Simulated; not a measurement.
# Decaying states in the gap of SrZrO3, part 2 of 3

Wanted: the complex bands of SrZrO3 across its gap.

PBE DFT, plane waves, PAW files (the session's first sound run).

So far, gap on the k-mesh (eV): step 2 (band edges) 3.38; step 3 (complex bands, plane (111), k-mesh 9×9×9) 3.31.

## Step 5: Decaying states in the gap, plane (001), k-mesh 5×5×5

Level of this step: PBE DFT, plane waves, PAW files; complex bands by layer matching along the plane's normal.

The same for the (001) plane, at (0, 0), (-0.5, -0.5) and (0.5, 0), to see how the decay depends on direction.

Contents of input.yaml:

```yaml
crystal:
  lattice:
    - [4.197594, 0.0, 0.0]
    - [0.0, 4.197594, 0.0]
    - [0.0, 0.0, 4.197594]
  atoms:
    - { symbol: Sr, position: [0.5, 0.5, 0.5] }
    - { symbol: Zr, position: [0.0, 0.0, 0.0] }
    - { symbol: O, position: [0.0, 0.5, 0.0] }
    - { symbol: O, position: [0.0, 0.0, 0.5] }
    - { symbol: O, position: [0.5, 0.0, 0.0] }
kpoints:
  mp_grid: { grid: [5, 5, 5] }
scf:
  occupations: { method: fixed }
hamiltonian:
  xc: pbe
output:
  eigenvalues: true
  transmission:
    leads: [[0, 0]]
    kpoints: [[0.0, 0.0], [-0.5, -0.5], [0.5, 0.0]]
    e_range: [-1.0, 4.28]
    de: 0.11
```

Launch:

```sh
$ dft run input.yaml --threads 2 --pin off --max-ram 4096MiB --backend cpu --events-out ev --progress --plain --runs-dir out
```

Numbers of over 12 decimals in the logs are rounded to 6 here.

Output:

```text
[...]
Crystal: 5 atoms, lattice volume = 73.961 Å³
Basis set: ecut = 420 eV, 1419 PW (Γ)
Bands: 25, of which v1, the nominal top of the filled ones, is band 20 counted from 1 (19 counted from 0)
Symmetry: 48 space group operations
[...]
k-points: 10 of 125
[...]
SCF iter   1: F=—  HF=-9439.145260 eV  |F-HF|=—  |Δ(HF+E_count)|=         —  Δρ=9.27e-4  dr2=7.29e-4  ethr=1.77e-3  ⟨swp⟩=5.0  Hψ=1118  notcnv=0  defer=17
[...]
SCF iter   6: F=-9439.147898 eV  HF=-9439.147898 eV  |F-HF|=6.06e-8  |Δ(HF+E_count)|=   1.44e-6  Δρ=9.67e-6  dr2=6.72e-8  ethr=2.50e-10  ⟨swp⟩=7.8  Hψ=1243  notcnv=0
SCF 1 converged in 6 iterations: F = -9439.147898 eV  dr2 = 6.72e-8
[...]
transmission: 8 of 24 steps passed
transmission: 16 of 24 steps passed
transmission: 24 of 24 steps passed
SCF converged after 6 iterations
Free energy (F): -9439.147898 eV
[...]
Internal energy: -9439.147898 eV  (E = F + TS)
E sigma→0 (E₀):  -9439.147898 eV
Fermi energy:    8.495623 eV
[...]
--- Band table (eV; the first three rows and the last of 10) ---
  k-point 0: bands = [... 16 lower, 7.6480, 8.2640, 8.2640, 8.2640, 11.8765, 11.8765, 11.8765, 12.9459, ... 1 higher]
  k-point 1: bands = [... 16 lower, 7.3215, 7.4249, 8.1838, 8.1838, 11.9974, 12.6597, 12.6597, 13.6831, ... 1 higher]
  k-point 2: bands = [... 16 lower, 6.8650, 7.1101, 8.1205, 8.1205, 12.2256, 13.9819, 13.9819, 14.6470, ... 1 higher]
  k-point 9: bands = [... 16 lower, 5.4002, 8.3822, 8.3822, 8.4956, 14.4742, 14.6936, 14.6936, 15.4830, ... 1 higher]
--- Transmission ---
  basis      : 149 plane waves across, 8 finite elements along
  points     : 3, as listed
[...]
crystal 0  : Zr1O3Sr1, at the sites [0, 0], period 4.1976 Å: whole cells are its period
[...]
channels       : 0.000000e0 a spin
[...]
slowest decay  : 0.2729 /Å at (0.0000, 0.0000)
```

Elapsed: 40 s, on 2 threads of Intel Xeon 6975P-C (Granite Rapids), shared host; peak memory 0.5 GiB; 39 s of CPU time.

A gap read on the k-mesh alone can miss the band edges.

This step gave:

* free energy: -9439.1479 eV
* Fermi energy: 8.496 eV
* gap on the k-mesh: 3.381 eV
* level to which the leads are filled: 1.690 eV from the Fermi level
* decay constant at the filling level, zone centre: 0.2729 Å⁻¹
* decay constant at the filling level, slowest listed point: 0.2729 Å⁻¹

K parallel (0, 0); values up to 1.5 1/Å, a degenerate pair printed once or twice; energies at which all values exceed this have no row. The Im kz of the slowest decaying states by energy, zero at the highest filled level on the SCF mesh:

| energy (eV) | decay 1 (Å⁻¹) | decay 2 (Å⁻¹) | decay 3 (Å⁻¹) | decay 4 (Å⁻¹) |
| --- | --- | --- | --- | --- |
| -1.00 | 0.344 | 0.770 | 0.897 | 1.20 |
| -0.78 | 0.124 | 0.148 | 0.382 | 0.883 |
| -0.56 | 0.253 | 0.281 | 0.411 | 0.869 |
| -0.34 | 0.350 | 0.384 | 0.433 | 0.854 |
| -0.12 | 0.0844 | 0.212 | 0.396 | 0.451 |
| -0.01 | 0.117 | 0.257 | 0.414 | 0.458 |
| 0.10 | 0.140 | 0.283 | 0.429 | 0.464 |
| 0.32 | 0.176 | 0.312 | 0.453 | 0.473 |
| 0.43 | 0.190 | 0.322 | 0.462 | 0.477 |
| 0.65 | 0.213 | 0.335 | 0.478 | 0.482 |
| 0.87 | 0.231 | 0.341 | 0.484 | 0.489 |
| 1.09 | 0.246 | 0.343 | 0.485 | 0.496 |
| 1.31 | 0.259 | 0.341 | 0.483 | 0.501 |
| 1.53 | 0.269 | 0.335 | 0.480 | 0.502 |
| 1.75 | 0.277 | 0.326 | 0.474 | 0.502 |
| 1.97 | 0.283 | 0.313 | 0.467 | 0.499 |
| 2.19 | 0.287 | 0.296 | 0.459 | 0.494 |
| 2.41 | 0.275 | 0.290 | 0.448 | 0.487 |
| 2.63 | 0.248 | 0.290 | 0.436 | 0.478 |
| 2.85 | 0.214 | 0.288 | 0.423 | 0.466 |
| 2.96 | 0.193 | 0.286 | 0.416 | 0.460 |
| 3.18 | 0.136 | 0.279 | 0.353 | 0.402 |
| 3.40 | 0.268 | 0.387 | 0.427 | 0.520 |
| 3.62 | 0.250 | 0.373 | 0.407 | 0.490 |
| 3.84 | 0.171 | 0.224 | 0.359 | 0.382 |
| 4.06 | 0.186 | 0.319 | 0.344 | 0.354 |
| 4.28 | 0.127 | 0.319 | 0.325 | 0.387 |

K parallel (-0.5, -0.5); values up to 1.5 1/Å, a degenerate pair printed once or twice; energies at which all values exceed this have no row. The Im kz of the slowest decaying states by energy, zero at the highest filled level on the SCF mesh:

| energy (eV) | decay 1 (Å⁻¹) | decay 2 (Å⁻¹) | decay 3 (Å⁻¹) | decay 4 (Å⁻¹) |
| --- | --- | --- | --- | --- |
| -1.00 | 0.628 | 1.01 | 1.07 | 1.20 |
| -0.78 | 0.643 | 1.00 | 1.01 | 1.18 |
| -0.45 | 0.131 | 0.661 | 0.865 | 1.01 |
| -0.23 | 0.171 | 0.672 | 0.717 | 1.01 |
| -0.01 | 0.202 | 0.371 | 0.681 | 1.01 |
| 0.10 | 0.0157 | 0.0486 | 0.214 | 0.685 |
| 0.32 | 0.224 | 0.236 | 0.639 | 0.692 |
| 0.54 | 0.255 | 0.310 | 0.698 | 0.773 |
| 0.87 | 0.278 | 0.398 | 0.705 | 0.875 |
| 1.09 | 0.290 | 0.442 | 0.709 | 0.917 |
| 1.42 | 0.306 | 0.493 | 0.713 | 0.958 |
| 1.64 | 0.314 | 0.520 | 0.714 | 0.947 |
| 1.86 | 0.322 | 0.542 | 0.714 | 0.935 |
| 2.19 | 0.331 | 0.565 | 0.713 | 0.914 |
| 2.41 | 0.336 | 0.576 | 0.712 | 0.898 |
| 2.74 | 0.341 | 0.584 | 0.707 | 0.873 |
| 2.96 | 0.344 | 0.586 | 0.704 | 0.855 |
| 3.18 | 0.345 | 0.584 | 0.699 | 0.835 |
| 3.51 | 0.346 | 0.575 | 0.690 | 0.802 |
| 3.73 | 0.346 | 0.566 | 0.683 | 0.779 |
| 4.06 | 0.344 | 0.547 | 0.671 | 0.739 |
| 4.28 | 0.342 | 0.530 | 0.662 | 0.685 |

K parallel (0.5, 0); values up to 1.5 1/Å, a degenerate pair printed once or twice; energies at which all values exceed this have no row. Im kz of the slowest decaying states against energy, zero at the highest filled level on the SCF mesh:

| energy (eV) | decay 1 (Å⁻¹) | decay 2 (Å⁻¹) | decay 3 (Å⁻¹) | decay 4 (Å⁻¹) |
| --- | --- | --- | --- | --- |
| -1.0000 | 0.348 | 0.556 | 0.658 | 0.724 |
| -0.7800 | 0.288 | 0.445 | 0.592 | 0.770 |
| -0.4500 | 0.539 | 0.632 | 0.873 | 0.887 |
| -0.2300 | 0.105 | 0.208 | 0.586 | 0.651 |
| -0.0100 | 0.157 | 0.286 | 0.624 | 0.667 |
| 0.2100 | 0.192 | 0.260 | 0.327 | 0.655 |
| 0.5400 | 0.229 | 0.359 | 0.547 | 0.694 |
| 0.7600 | 0.248 | 0.371 | 0.567 | 0.701 |
| 0.9800 | 0.264 | 0.377 | 0.579 | 0.706 |
| 1.2000 | 0.277 | 0.379 | 0.587 | 0.709 |
| 1.5300 | 0.293 | 0.375 | 0.594 | 0.711 |
| 1.7500 | 0.302 | 0.368 | 0.595 | 0.711 |
| 1.9700 | 0.309 | 0.359 | 0.593 | 0.710 |
| 2.3000 | 0.318 | 0.338 | 0.588 | 0.705 |
| 2.5200 | 0.320 | 0.323 | 0.582 | 0.701 |
| 2.7400 | 0.298 | 0.326 | 0.575 | 0.695 |
| 2.9600 | 0.271 | 0.329 | 0.566 | 0.689 |
| 3.2900 | 0.217 | 0.331 | 0.549 | 0.677 |
| 3.5100 | 0.164 | 0.331 | 0.535 | 0.668 |
| 3.7300 | 0.0687 | 0.331 | 0.519 | 0.658 |
| 3.9500 | 0.330 | 0.502 | 0.647 | 0.718 |
| 4.2800 | 0.326 | 0.470 | 0.629 | 0.664 |

At the listed wavevectors the last open channel is at -0.01 eV and the next at +3.40 eV on the grid. At +1.64 eV, the grid energy nearest the filling level (the middle of the gap on the SCF mesh), the slowest state at the listed wavevectors decays with κ = 0.273 Å⁻¹, its amplitude falling by e over 3.7 Å; the first such run, plane (111), gave 0.330 Å⁻¹.

## Step 6: Decaying states in the gap, plane (110), k-mesh 8×8×8

The same for the (110) plane, at (0, 0), (-0.5, 0) and (0.5, 0) (two of them one point), to see how the decay depends on direction.

Contents of input.yaml:

```yaml
crystal:
  lattice:
    - [4.197594, 0.0, 0.0]
    - [0.0, 5.9362943641, 0.0]
    - [0.0, 2.9681471821, 2.9681471821]
  atoms:
    - { symbol: Sr, position: [0.5, 0.5, 0.0] }
    - { symbol: Zr, position: [0.0, 0.0, 0.0] }
    - { symbol: O, position: [0.0, 0.0, 0.5] }
    - { symbol: O, position: [0.5, 0.0, 0.0] }
    - { symbol: O, position: [0.0, 0.5, 0.5] }
kpoints:
  mp_grid: { grid: [8, 8, 8] }
scf:
  occupations: { method: fixed }
hamiltonian:
  xc: pbe
output:
  eigenvalues: true
  transmission:
    leads: [[0, 0]]
    kpoints: [[0.0, 0.0], [-0.5, 0.0], [0.5, 0.0]]
    e_range: [-1.0, 4.28]
    de: 0.09
```

Output:

```text
[...]
Crystal: 5 atoms, lattice volume = 73.961 Å³
Basis set: ecut = 420 eV, 1419 PW (Γ)
Bands: 25, of which v1, the nominal top of the filled ones, is band 20 counted from 1 (19 counted from 0)
Symmetry: 48 space group operations
[...]
k-points: 35 of 512
[...]
k-point 34: bands = [... 16 lower, 5.2807, 8.5951, 8.5951, 8.5951, 14.5994, 14.5994, 14.5994, 15.5420, ... 1 higher]
--- Transmission ---
  basis      : 213 plane waves across, 6 finite elements along
  points     : 3, as listed
[...]
crystal 0  : Sr1Zr1O3, at the sites [0, 0], period 2.9681 Å: whole cells are its period
[...]
channels       : 0.000000e0 a spin
[...]
slowest decay  : 0.2840 /Å at (0.0000, 0.0000)
[key lines of the parts left out:]
SCF converged after 6 iterations
Free energy (F): -9439.149190 eV
Fermi energy:    8.595090 eV
```

Elapsed: 86 s, on 2 threads; peak memory 0.62 GiB; 87 s of CPU time.

K parallel (0, 0); values up to 1.5 1/Å, a degenerate pair printed once or twice; energies at which all values exceed this have no row. Table of Im kz of the slowest decaying states by energy, zero at the highest filled level on the SCF mesh:

| energy (eV) | decay 1 (Å⁻¹) | decay 2 (Å⁻¹) | decay 3 (Å⁻¹) | decay 4 (Å⁻¹) |
| --- | --- | --- | --- | --- |
| -1.0000 | 0.271 | 0.328 | 0.343 | 0.503 |
| -0.7300 | 0.164 | 0.212 | 0.382 | 0.391 |
| -0.4600 | 0.234 | 0.298 | 0.412 | 0.430 |
| -0.2800 | 0.0732 | 0.0844 | 0.180 | 0.265 |
| -0.0100 | 0.138 | 0.170 | 0.198 | 0.300 |
| 0.2600 | 0.218 | 0.256 | 0.317 | 0.326 |
| 0.5300 | 0.248 | 0.296 | 0.344 | 0.409 |
| 0.7100 | 0.262 | 0.318 | 0.353 | 0.418 |
| 0.9800 | 0.276 | 0.343 | 0.362 | 0.421 |
| 1.2500 | 0.284 | 0.364 | 0.367 | 0.417 |
| 1.5200 | 0.285 | 0.368 | 0.380 | 0.407 |
| 1.7900 | 0.280 | 0.366 | 0.392 | 0.393 |
| 1.9700 | 0.274 | 0.363 | 0.377 | 0.400 |
| 2.2400 | 0.259 | 0.350 | 0.355 | 0.408 |
| 2.5100 | 0.235 | 0.312 | 0.343 | 0.362 |
| 2.7800 | 0.200 | 0.261 | 0.298 | 0.328 |
| 2.9600 | 0.166 | 0.214 | 0.241 | 0.316 |
| 3.2300 | 0.0703 | 0.0891 | 0.0988 | 0.293 |
| 3.5000 | 0.264 | 0.413 | 0.474 | 0.491 |
| 3.7700 | 0.225 | 0.401 | 0.442 | 0.444 |
| 4.0400 | 0.170 | 0.369 | 0.386 | 0.424 |

At the listed wavevectors the last open channel is at -0.01 eV and the next at +3.32 eV on the grid. At +1.61 eV, the grid energy nearest the filling level (the middle of the gap on the SCF mesh), the slowest state at the listed wavevectors decays with κ = 0.284 Å⁻¹, its amplitude falling by e over 3.5 Å; the first such run, plane (111), gave 0.330 Å⁻¹.

## Step 7: Decay over the two-dimensional zone, plane (110), k-mesh 8×8×8

The listed points could miss the slowest state, so one energy near mid-gap is solved on a mesh of 12×12.

input.yaml: that of step 6 with these lines changed.

```diff
@@ -19,6 +19,2 @@
   eigenvalues: true
-  transmission:
-    leads: [[0, 0]]
-    kpoints: [[0.0, 0.0], [-0.5, 0.0], [0.5, 0.0]]
-    e_range: [-1.0, 4.28]
-    de: 0.09
+  transmission: { leads: [[0, 0]], kmesh: [12, 12], e_range: [1.64, 1.65], de: 0.05 }
```

Output:

```text
[...]
Crystal: 5 atoms, lattice volume = 73.961 Å³
Basis set: ecut = 420 eV, 1419 PW (Γ)
Bands: 25, of which v1, the nominal top of the filled ones, is band 20 counted from 1 (19 counted from 0)
Symmetry: 48 space group operations
[...]
k-points: 35 of 512
[...]
SCF iter   1: F=—  HF=-9439.146744 eV  |F-HF|=—  |Δ(HF+E_count)|=         —  Δρ=9.79e-4  dr2=7.36e-4  ethr=1.77e-3  ⟨swp⟩=5.2  Hψ=3925  notcnv=0  defer=63
[...]
SCF iter   6: F=-9439.149190 eV  HF=-9439.149190 eV  |F-HF|=2.33e-10  |Δ(HF+E_count)|=   2.74e-7  Δρ=4.02e-6  dr2=2.01e-8  ethr=2.50e-10  ⟨swp⟩=9.9  Hψ=3770  notcnv=0
SCF 1 converged in 6 iterations: F = -9439.149190 eV  dr2 = 2.01e-8
[...]
transmission: 36 of 294 steps passed
transmission: 60 of 294 steps passed
[...]
transmission: 294 of 294 steps passed
SCF converged after 6 iterations
Free energy (F): -9439.149190 eV
[...]
Internal energy: -9439.149190 eV  (E = F + TS)
E sigma→0 (E₀):  -9439.149190 eV
Fermi energy:    8.595090 eV
[...]
--- Band table (eV; the first three rows and the last of 35) ---
  k-point 0: bands = [... 16 lower, 7.6476, 8.2633, 8.2633, 8.2633, 11.8774, 11.8774, 11.8774, 12.9457, ... 1 higher]
  k-point 1: bands = [... 16 lower, 7.6553, 7.7363, 7.8897, 8.1662, 12.2322, 12.2864, 12.4566, 13.5525, ... 1 higher]
  k-point 2: bands = [... 16 lower, 7.1410, 7.3747, 7.9716, 7.9822, 13.1083, 13.1550, 13.4939, 14.7033, ... 1 higher]
  k-point 34: bands = [... 16 lower, 5.2807, 8.5951, 8.5951, 8.5951, 14.5994, 14.5994, 14.5994, 15.5420, ... 1 higher]
--- Transmission ---
  basis      : 213 plane waves across, 6 finite elements along
  points     : 49, standing for a mesh of 12 x 12
[...]
crystal 0  : Sr1Zr1O3, at the sites [0, 0], period 2.9681 Å: whole cells are its period
[...]
channels       : 0.000000e0 a spin
[...]
slowest decay  : 0.2836 /Å at (0.0000, 0.0000)
```

Wall time 41 s (2 threads); peak memory 0.61 GiB; 78 s of CPU time.

Numbers from this step:

```
least decay constant on the mesh : 0.2836 Å⁻¹
```

Slowest decay constant (1/Å; 0 where a channel is open) over k1 and k2. At 1.6400 eV from the Fermi level.

Ten even steps from '0' (0.284) to '9' (0.452):
```
998765556789
887654445678
766533233566
554321112345
333210001233
322100000122
333210001233
554321112345
766533233566
887654445678
998765556789
999877777899
```
Columns: k1 (b1) from -0.5 to 0.417; rows upwards: k2 (b2) from -0.5 to 0.417.

The least value on the mesh is 0.284 Å⁻¹ at +1.64 eV. At that energy the listed points give about 0.283 Å⁻¹ by interpolation, so the mesh holds no clearly slower state.

## Step 8: Band edges at another level, cutoff 1240 eV

This step: PBE DFT, plane waves, norm-conserving files.

The edges again with norm-conserving files, at the same atoms. Against that run the cutoff is 1240 eV against 420.

Contents of input.yaml:

```yaml
crystal:
  lattice:
    - [4.197594, 0.0, 0.0]
    - [0.0, 4.197594, 0.0]
    - [0.0, 0.0, 4.197594]
  atoms:
    - { symbol: Sr, position: [0.5, 0.5, 0.5] }
    - { symbol: Zr, position: [0.0, 0.0, 0.0] }
    - { symbol: O, position: [0.0, 0.5, 0.0] }
    - { symbol: O, position: [0.0, 0.0, 0.5] }
    - { symbol: O, position: [0.5, 0.0, 0.0] }
kpoints:
  mp_grid: { grid: [5, 5, 5] }
  band_path: { path: [VBM, CBM], npoints: 30 }
scf:
  occupations: { method: fixed }
hamiltonian:
  xc: pbe
  pseudopotentials: { kind: nc }
output:
  eigenvalues: true
```

Output:

```text
[...]
Crystal: 5 atoms, lattice volume = 73.961 Å³
Basis set: ecut = 1240 eV, 7249 PW (Γ)
Bands: 25, of which v1, the nominal top of the filled ones, is band 20 counted from 1 (19 counted from 0)
Symmetry: 48 space group operations
[...]
k-points: 10 of 125
[...]
SCF iter   1: F=—  HF=-3710.482290 eV  |F-HF|=—  |Δ(HF+E_count)|=         —  Δρ=4.95e-2  dr2=1.25e0  ethr=3.10e-3  ⟨swp⟩=5.7  Hψ=1105  notcnv=0  defer=20
[...]
SCF iter   8: F=-3710.204160 eV  HF=-3710.204160 eV  |F-HF|=1.34e-8  |Δ(HF+E_count)|=   1.98e-7  Δρ=1.40e-5  dr2=5.77e-8  ethr=2.50e-10  ⟨swp⟩=11.4  Hψ=1528  notcnv=0
SCF 1 converged in 8 iterations: F = -3710.204160 eV  dr2 = 5.77e-8
NSCF: frozen V_eff on 20 k-points
[...]
SCF converged after 8 iterations
Free energy (F): -3710.204160 eV
[...]
Internal energy: -3710.204160 eV  (E = F + TS)
E sigma→0 (E₀):  -3710.204160 eV
Fermi energy:    8.562182 eV
[...]
--- Band table (eV; the first three rows and the last of 10) ---
  k-point 0: bands = [... 16 lower, 7.7157, 8.3322, 8.3322, 8.3322, 11.9427, 11.9427, 11.9427, 13.0170, ... 1 higher]
  k-point 1: bands = [... 16 lower, 7.3895, 7.4932, 8.2524, 8.2524, 12.0638, 12.7264, 12.7264, 13.7530, ... 1 higher]
  k-point 2: bands = [... 16 lower, 6.9341, 7.1787, 8.1894, 8.1894, 12.2924, 14.0496, 14.0496, 14.7163, ... 1 higher]
  k-point 9: bands = [... 16 lower, 5.4694, 8.4489, 8.4489, 8.5622, 14.5448, 14.7645, 14.7645, 15.5551, ... 1 higher]
```

Run time: 19 s. Hardware: 2 threads; peak memory 0.49 GiB; 35 s of CPU time.

This step gave:

- free energy: -3710.2042 eV
- Fermi energy: 8.562 eV
- gap on the k-mesh: 3.381 eV
- direct gap on path: 3.610 eV

The electronic bands at the labelled points (eV, zero at the Fermi level (highest filled level under fixed occupations); # counts the bands kept):

| point | #6 | #7 | #8 | #9 | #10 | #11 | #12 | #13 |
| --- | --- | --- | --- | --- | --- | --- | --- | --- |
| VBM | -3.21 | 0.10 | 0.10 | 0.10 | 6.11 | 6.11 | 6.11 | 7.05 |
| halfway | -2.01 | -0.69 | -0.69 | -0.40 | 5.13 | 5.13 | 5.27 | 6.41 |
| CBM | -0.85 | -0.23 | -0.23 | -0.23 | 3.38 | 3.38 | 3.38 | 4.45 |

The searched edges give 3.28 eV, under the 3.38 eV of the mesh, which misses an edge.

(Continued in part 3 of 3.)

[Logs are printed without paths, hosts, clocks, repeated set-up lines and the standing remarks that a program may print on its own settings, such as how far it seeks lower states.]

[Hosts, paths, dates, database ids (printed as entryN), source tags and the programs' standing remarks are cut or masked in the printed files.]
